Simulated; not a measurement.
# From HSE06 to G0W0: Sr2TaGaO6 (I4/m), part 2 of 2

Aim: the quasiparticle gap of Sr2TaGaO6 (I4/m), starting from HSE06.

HSE06, then G0W0 on it, plane waves, PAW. Known limits of the many-body steps: finite bands, screening cutoff and k mesh; no spin-orbit coupling in G0W0; d shells not analysed.

So far. Step 2 (The starting point: HSE06): Over mesh and listed points the gap is 5.645 eV, direct, at k = Γ.

In doubt: masses and optical values from hybrid runs of this build are listed as unsure (step 3), which bears on the screening that GW takes from such a start.

## Step 3: One-shot GW

G0W0 replaces the xc potential by a self-energy built once from the orbitals of the start. Levels are corrected in the window of bands that the input names, at points of the mesh.

This step: G0W0 on HSE06, plane waves, PAW; PAW set soft_1.

Input file input.yaml:

```yaml
crystal:
  lattice:
    - [-2.787695, 2.787695, 3.94745]
    - [2.787695, -2.787695, 3.94745]
    - [2.787695, 2.787695, -3.94745]
  atoms:
    - { symbol: Sr, position: [0.75, 0.25, 0.5] }
    - { symbol: Sr, position: [0.25, 0.75, 0.5] }
    - { symbol: Ta, position: [0.5, 0.5, 0.0] }
    - { symbol: Ga, position: [0.0, 0.0, 0.0] }
    - { symbol: O, position: [0.2499, 0.2499, 0.0] }
    - { symbol: O, position: [0.7501, 0.7501, 0.0] }
    - { symbol: O, position: [0.2327, 0.2671, 0.4998] }
    - { symbol: O, position: [0.2671, 0.7673, 0.0344] }
    - { symbol: O, position: [0.7673, 0.7329, 0.5002] }
    - { symbol: O, position: [0.7329, 0.2327, 0.9656] }
kpoints:
  mp_grid: { grid: [4, 4, 4] }
hamiltonian:
  xc: hse06
  pseudopotentials: { kind: paw, paw: { folder: soft_1 } }
scf:
  occupations: { method: fixed }
gw:
  n_empty_bands: 262
  ecut_chi: 96
  qp_bands: [v3, c3]
  qp_kpoints: band_edges
  screening: { model: contour_deformation }
```

The run is started by

```
dft run input.yaml --threads 2 --pin off --max-ram 92160MiB --backend cuda --events-out ev --progress --plain --runs-dir out --devices 1 --max-vram 13GiB
```

Numbers of over 12 decimals in the logs are rounded to 6 here.

Log:

```text
GPUs: using 1 of 1 available (devices: 1).
[...]
GPU FFT provider: cuFFT
GPU libraries: cuBLAS 13.8.2, cuFFT 12.4.0, cuSOLVER 12.3.4
Crystal: 10 atoms, lattice volume = 122.706 Å³
Basis set: ecut = 420 eV, 2421 PW (Γ)
Bands: 51, of which v1, the nominal top of the filled ones, is band 41 counted from 1 (40 counted from 0)
Symmetry: 8 space group operations
[...]
k-points: 14 of 64
[...]
GPU buffer pool allocated for 64000 grid points (all kernels)
[...]
SCF iter   1: F=—  HF=-24222.694945 eV  |F-HF|=—  |Δ(HF+E_count)|=         —  Δρ=6.58e-2  dr2=3.71e0  ethr=1.00e-1  ⟨swp⟩=7.4  Hψ=2328  notcnv=0
[...]
SCF iter   6: F=-24222.010759 eV  HF=-24222.010840 eV  |F-HF|=8.17e-5  |Δ(HF+E_count)|=   7.11e-4  Δρ=6.15e-4  dr2=3.17e-4  ethr=3.86e-7  ⟨swp⟩=4.0  Hψ=3660  notcnv=0
SCF 1 stopped early in 6 iterations: F = -24222.010759 eV  dr2 = 3.17e-4
[...]
GPU FFT provider: cuFFT
GPU libraries: cuBLAS 13.8.2, cuFFT 12.4.0, cuSOLVER 12.3.4
[...]
GPU buffer pool allocated for 64000 grid points (all kernels)
[...]
Frozen-core exchange: fock
SCF iter   1: F=—  HF=-24227.439630 eV  |F-HF|=—  |Δ(HF+E_count)|=         —  Δρ=1.25e-2  dr2=2.13e-1  ethr=3.87e-6  ⟨swp⟩=6.9  Hψ=3770  notcnv=0
[...]
SCF iter   7: F=-24227.407331 eV  HF=-24227.407332 eV  |F-HF|=8.09e-7  |Δ(HF+E_count)|=   1.17e-5  Δρ=4.55e-5  dr2=4.47e-6  ethr=6.06e-8  ⟨swp⟩=3.0  Hψ=1768  notcnv=0
SCF 2 stopped early in 7 iterations: F = -24227.407331 eV  dr2 = 4.47e-6
[...]
hybrid outer 1: dexx = +4.033e-2 eV, tail = 1.21e-4 eV
GPU FFT provider: cuFFT
GPU libraries: cuBLAS 13.8.2, cuFFT 12.4.0, cuSOLVER 12.3.4
GPU buffer pool allocated for 64000 grid points (all kernels)
[...]
Frozen-core exchange: fock
SCF iter   1: F=—  HF=-24227.406681 eV  |F-HF|=—  |Δ(HF+E_count)|=         —  Δρ=6.13e-5  dr2=2.77e-6  ethr=7.35e-7  ⟨swp⟩=4.3  Hψ=1764  notcnv=0
[...]
SCF iter   3: F=-24227.406685 eV  HF=-24227.406685 eV  |F-HF|=3.38e-8  |Δ(HF+E_count)|=   9.98e-8  Δρ=1.40e-5  dr2=9.57e-8  ethr=4.96e-10  ⟨swp⟩=3.0  Hψ=1638  notcnv=0
SCF 3 converged in 3 iterations: F = -24227.406685 eV  dr2 = 9.57e-8
[...]
NSCF: frozen V_eff on 14 k-points
Exchange-term sweep: 0 of 14 (spin, k) points
Exchange-term sweep: 1 of 14 (spin, k) points
Exchange-term sweep: 2 of 14 (spin, k) points
Exchange-term sweep: 3 of 14 (spin, k) points
Exchange-term sweep: 4 of 14 (spin, k) points
Exchange-term sweep: 5 of 14 (spin, k) points
Exchange-term sweep: 6 of 14 (spin, k) points
Exchange-term sweep: 7 of 14 (spin, k) points
Exchange-term sweep: 8 of 14 (spin, k) points
Exchange-term sweep: 9 of 14 (spin, k) points
Exchange-term sweep: 10 of 14 (spin, k) points
Exchange-term sweep: 11 of 14 (spin, k) points
Exchange-term sweep: 12 of 14 (spin, k) points
Exchange-term sweep: 13 of 14 (spin, k) points
Exchange-term sweep: 14 of 14 (spin, k) points
G₀W₀ screening: q 1/14
[... further progress lines ...]
[...]
Free energy (F): -24227.406684 eV
Frozen-core exchange: fock
[...]
Internal energy: -24227.406684 eV  (E = F + TS)
E sigma→0 (E₀):  -24227.406684 eV
Fermi energy:    8.908751 eV
[...]
--- Band table (eV; the first three rows and the last of 14) ---
  k-point 0: bands = [... 37 lower, 8.3235, 8.8281, 8.9088, 8.9088, 14.5539, 14.5539, 14.5853, 15.8696, ... 1 higher]
  k-point 1: bands = [... 37 lower, 7.9960, 8.3329, 8.3456, 8.8799, 14.6508, 15.1737, 15.1902, 16.7745, ... 1 higher]
  k-point 2: bands = [... 37 lower, 7.3739, 7.9191, 7.9241, 8.8460, 14.7659, 15.4943, 15.8315, 16.2750, ... 1 higher]
  k-point 13: bands = [... 37 lower, 7.2878, 7.9586, 7.9586, 8.8189, 14.7804, 15.8407, 15.8407, 15.9663, ... 1 higher]
  guard bands above this table: 5 of the run's 51 bands. The solve was not asked for them (output.publish_guard_bands: true or output.eigenvalues: true publishes all)
--- G₀W₀: contour deformation, 6 samples at zero and on the imaginary axis and 1 off it, 64 q-points, 262 empty bands' worth ---
  eigenvalues of the whole cell's RPA ε∞ on this k-mesh (on a slab, of 1 + 4πα/V) = 3.5234, 3.5234, 3.5347; static W/v taken at q = 0 is 0.283514
  bands read: the sum over 303 bands ends inside a degenerate multiplet in 1 slot, whose members it reads at an even weight; the widest, k=13: bands 303 to 304 (counted from 1) at 1/2 each
  gw.qp_kpoints: band_edges: 14 of 14 stored k-points solved, in 1 pass; an edge of the gap read off the rows below is read off those points alone
    ik  band        ε_KS         Σx   Σc(E_QP)       V_xc       Z   E_QP_lin       E_QP  E_QP is
     0    39      8.8281   -26.0505     4.3066   -21.9217  0.7942     9.0056     9.0059  root
     0    40      8.9088   -26.1929     4.3193   -22.0651  0.7942     9.1000     9.1003  root
     0    41      8.9088   -26.1929     4.3193   -22.0651  0.7942     9.1000     9.1003  root
     0    42     14.5539   -12.6334    -4.1146   -17.5947  0.8374    15.4055    15.4007  root
     0    43     14.5539   -12.6334    -4.1146   -17.5947  0.8374    15.4055    15.4007  root
     0    44     14.5853   -12.6753    -4.1264   -17.6493  0.8370    15.4376    15.4328  root
     1    39      8.3329   -25.8192     4.3011   -21.6520  0.7940     8.4667     8.4669  root
     1    40      8.3456   -25.8513     4.3022   -21.6835  0.7940     8.4798     8.4800  root
     1    41      8.8799   -26.1374     4.3169   -22.0060  0.7941     9.0651     9.0655  root
     1    42     14.6508   -12.7004    -4.2286   -17.7676  0.8362    15.4943    15.4894  root
     1    43     15.1737   -13.8592    -4.1257   -18.9324  0.8274    16.1278    16.1212  root
     1    44     15.1902   -13.8488    -4.1290   -18.9269  0.8273    16.1458    16.1392  root
     2    39      7.9191   -25.8610     4.2581   -21.7211  0.7951     8.0373     8.0374  root
     2    40      7.9241   -25.8515     4.2541   -21.7158  0.7952     8.0425     8.0426  root
     2    41      8.8460   -26.0702     4.3123   -21.9365  0.7941     9.0244     9.0247  root
     2    42     14.7659   -12.8703    -4.3479   -18.0527  0.8344    15.6055    15.6005  root
     2    43     15.4943   -14.4245    -4.1375   -19.5888  0.8313    16.5285    16.5211  root
     2    44     15.8315   -14.9852    -4.2551   -20.2742  0.8166    16.8743    16.8654  root
     3    39      8.5039   -25.8190     4.2965   -21.6675  0.7939     8.6487     8.6489  root
     3    40      8.5373   -25.8315     4.3006   -21.6800  0.7939     8.6861     8.6863  root
     3    41      8.6977   -26.0009     4.3316   -21.8350  0.7934     8.8631     8.8634  root
     3    42     14.7916   -13.0133    -4.1760   -18.0589  0.8342    15.6664    15.6612  root
     3    43     14.8443   -12.9374    -4.1430   -17.9590  0.8339    15.7283    15.7229  root
     3    44     14.8815   -12.9764    -4.1390   -18.0008  0.8334    15.7724    15.7670  root
     4    39      7.9679   -25.8117     4.3185   -21.5803  0.7936     8.0550     8.0551  root
     4    40      8.1586   -26.4915     4.2371   -22.3890  0.7978     8.2931     8.2933  root
     4    41      8.6159   -25.8841     4.3210   -21.7164  0.7935     8.7690     8.7693  root
     4    42     14.9226   -13.0810    -4.2804   -18.2300  0.8325    15.7966    15.7912  root
     4    43     15.4170   -14.1109    -4.1923   -19.2729  0.8245    16.3939    16.3867  root
     4    44     15.4702   -14.1564    -4.2076   -19.3358  0.8237    16.4493    16.4420  root
     5    39      7.8703   -25.6535     4.3110   -21.4280  0.7927     7.9557     7.9557  root
     5    40      8.1733   -26.5857     4.2337   -22.4878  0.7983     8.3089     8.3091  root
     5    41      8.6185   -25.8904     4.3211   -21.7230  0.7934     8.7721     8.7724  root
     5    42     14.9214   -13.0893    -4.2714   -18.2312  0.8326    15.7973    15.7919  root
     5    43     15.3889   -14.1357    -4.2013   -19.3010  0.8249    16.3600    16.3529  root
     5    44     15.4740   -14.0584    -4.2049   -19.2344  0.8240    16.4525    16.4452  root
     6    39      8.3098   -25.7156     4.3876   -21.4522  0.7917     8.4338     8.4339  root
     6    40      8.4526   -27.3072     4.1920   -23.2703  0.8014     8.6075     8.6078  root
     6    41      8.4777   -27.2129     4.1985   -23.1711  0.8010     8.6342     8.6344  root
     6    42     14.9783   -13.1834    -4.2479   -18.3093  0.8320    15.8619    15.8564  root
[...]
12    39      7.7055   -26.5217     4.1907   -22.4240  0.7979     7.7984     7.7985  root
    12    40      8.3422   -25.6752     4.3224   -21.4741  0.7930     8.4633     8.4635  root
    12    41      8.3630   -25.7731     4.3206   -21.5760  0.7934     8.4864     8.4865  root
    12    42     15.2036   -13.6710    -4.2549   -18.8458  0.8279    16.1299    16.1235  root
    12    43     15.2321   -13.6473    -4.2675   -18.8335  0.8276    16.1571    16.1508  root
    12    44     15.8351   -15.0070    -4.2525   -20.2946  0.8165    16.8791    16.8702  root
    13    39      7.9586   -25.8646     4.2572   -21.7280  0.7951     8.0791     8.0793  root
    13    40      7.9586   -25.8646     4.2572   -21.7280  0.7951     8.0791     8.0793  root
    13    41      8.8189   -26.0679     4.3062   -21.9375  0.7942     8.9944     8.9948  root
    13    42     14.7804   -12.9101    -4.3510   -18.0969  0.8341    15.6212    15.6162  root
    13    43     15.8407   -15.0299    -4.2551   -20.3207  0.8164    16.8854    16.8764  root
    13    44     15.8407   -15.0299    -4.2551   -20.3207  0.8164    16.8854    16.8764  root
```

Elapsed: 93 s, on 1 × NVIDIA H100 80GB HBM3 (shared by 6 runs) with 2 threads of AMD EPYC 7R13 (Zen 3), shared host; peak memory 2 GiB.

This step gave:

```yaml
bands_summed: 303
rpa_eps_infinity_on_this_mesh_eigenvalues: 3.523, 3.523, 3.535
plane_waves_in_the_screening_matrix: 259
q_points_in_the_mesh: 64
g0w0_gap_over_the_corrected_points: 6.300 eV
k_of_the_valence_top: 0, 0, 0
k_of_the_conduction_bottom: 0, 0, 0
starting_gap_on_the_mesh: 5.645 eV
z_at_the_valence_top: 0.7942
z_at_the_conduction_bottom: 0.8374
least_direct_g0w0_gap_over_the_corrected_points: 6.300 eV
```

Over all 14 irreducible mesh points the G0W0 gap is 6.300 eV, direct, at k = Γ. The HSE06 gap of this run on the mesh is 5.645 eV. The two states that bound the G0W0 gap lie that far apart at the start, so the correction of the gap is 6.300 − 5.645 = +0.655 eV.

Labels follow the order of the start: v1 is the top filled band, c1 the lowest empty one; levels that stay degenerate share a row, the window can cut a multiplet, doubted levels are not marked in this list, bands outside the window were not corrected, and the list may be a part of the corrected levels. The levels before and after the correction (eV, zero at the valence-band top of each column):

```
       conduction bottom  valence top
HSE06               5.65         0.00
 G0W0               6.30         0.00
```

```
         level  occupation  energy (eV)
HSE06     Γ v3           2       -0.081
HSE06  Γ v2-v1           2        0.000
HSE06  Γ c1-c2           0        5.645
HSE06     Γ c3           0        5.676
 G0W0     Γ v3           2       -0.094
 G0W0  Γ v2-v1           2        0.000
 G0W0  Γ c1-c2           0        6.300
 G0W0     Γ c3           0        6.332
```

The parts of the quasiparticle energy for the two states that bound the G0W0 gap, in eV on the run's own scale (QP = start + Σx + Σc − Vxc, with Σc at the quasiparticle energy):

```
             edge  k  band   start       Σx      Σc      Vxc      Z      QP
      valence top  Γ    40   8.909  −26.193   4.319  −22.065  0.794   9.100
conduction bottom  Γ    42  14.554  −12.633  −4.115  −17.595  0.837  15.401
```

For a hybrid start, Vxc holds its share of exact exchange.

## Step 4: The runs together

Each gap is the least one over the points named; times are wall times on shared hosts, not benchmarks. A G0W0 time includes the run's own self-consistent start. Runs with listed points see these and the mesh alone, so an edge that moves elsewhere is missed.

```
     level   mesh       files, cutoff  bands summed, screening                          points  gap (eV)  valence top  conduction bottom  least direct gap (eV)  time
     HSE06  4×4×4  soft_1 PAW, 420 eV                        -          mesh and listed points     5.645            Γ                  Γ                  5.645  38 s
G0W0@HSE06  4×4×4  soft_1 PAW, 420 eV               303, 96 eV  all 14 irreducible mesh points     6.300            Γ                  Γ                  6.300  93 s
```

## Step 5: Outcome

```yaml
hse06_gap_over_mesh_and_listed_points: 5.645 eV, direct, at k = Γ
g0w0_hse06_gap_over_all_14_irreducible_mesh_points: 6.300 eV, direct, at k = Γ
gw_settings: 4×4×4 mesh, 262 empty bands, screening to 96 eV, PAW set soft_1 files
known_limits: finite bands, screening cutoff and k mesh; no spin-orbit coupling in G0W0; d shells not analysed
```

In words: Over all 14 irreducible mesh points the G0W0 gap is 6.300 eV, direct, at k = Γ. The HSE06 gap of this run on the mesh is 5.645 eV. The two states that bound the G0W0 gap lie that far apart at the start, so the correction of the gap is 6.300 − 5.645 = +0.655 eV. The valence state moves by 9.100 − 8.909 = +0.191 eV and the conduction state by 15.401 − 14.554 = +0.847 eV, on the run's own scale; how far single levels stand from their limit in bands is not shown. Both edges that HSE06 shows over mesh and listed points lie at k points where levels were corrected. Levels at other points were not corrected, so a lower G0W0 gap elsewhere in the zone is not ruled out. No second run with other bands and screening cutoff is shown, so the distance to the basis limit is not known. On another start, G0W0@r2SCAN runs of this series (4×4×4 mesh, soft_1 PAW; not shown as steps) give 6.104 eV with 133 bands and 48 eV, 5.944 eV with 303 bands and 96 eV and 5.995 eV with 604 bands and 160 eV. G0W0 on other starts in this series, not shown as steps and not all at these settings: 5.944 eV on r2SCAN (4×4×4, soft_1 PAW, 303 bands, 96 eV) and 6.514 eV on PBE0 (4×4×4, soft_1 PAW, 303 bands, 96 eV). Two runs of this series at another level, not shown as steps, test spin-orbit coupling. r2SCAN+SOC against r2SCAN: 4.458 − 4.569 = −0.111 eV, with the same mesh, set of files (read in its fully relativistic form for the spin-orbit run) and cutoff, and both edges at the same k points. The spin-orbit run sees mesh and listed points alone, so its gap is an upper bound: the coupling can move an edge off these points, and the change over the zone, its sign included where it is small, is not known. What spin-orbit coupling does to the G0W0 levels was not computed, so no sum with the G0W0 gap is formed. The G0W0 runs are scalar-relativistic. One-shot GW is known to converge slowly in bands for compounds with shallow d shells. The cell holds Ga; the filling of the d shell and its place against the gap were not analysed here. No pair of G0W0 runs that differ in the mesh alone is shown (4×4×4 is a supercell whose nearest images lie 22 Å apart), so the error from the mesh is not known here. G0W0 is shown with one set of atomic data (soft_1 PAW), so the error from the files is not known here.

[Paths, hosts, dates, memory and timing lines, banners, echoed tables and standing remarks are left out of the program output.]

[Logs are printed without paths, hosts, clocks, repeated set-up lines and the standing remarks that a program may print on its own settings, such as how far it seeks lower states.]

[Runs of the session that timed out or met a known fault of the program may be left out.]

[Cells called generated may have been cut or substituted from an entry of the Crystallography Open Database or the Materials Project.]

[Hosts, paths, dates, database ids (printed as entryN), source tags and the programs' standing remarks are cut or masked in the printed files.]

[Where an RPA ε∞ is given, it is that of the G0W0 mesh and is not shown converged in it. Names of k-points follow the symmetry that the program found, which can be lower than the space group named. Band edges on a path are those of the sampled points; other points can move an edge, and change direct to indirect where valleys lie close.]

[Hybrid gaps are those of their k-mesh and are not shown converged in it.]
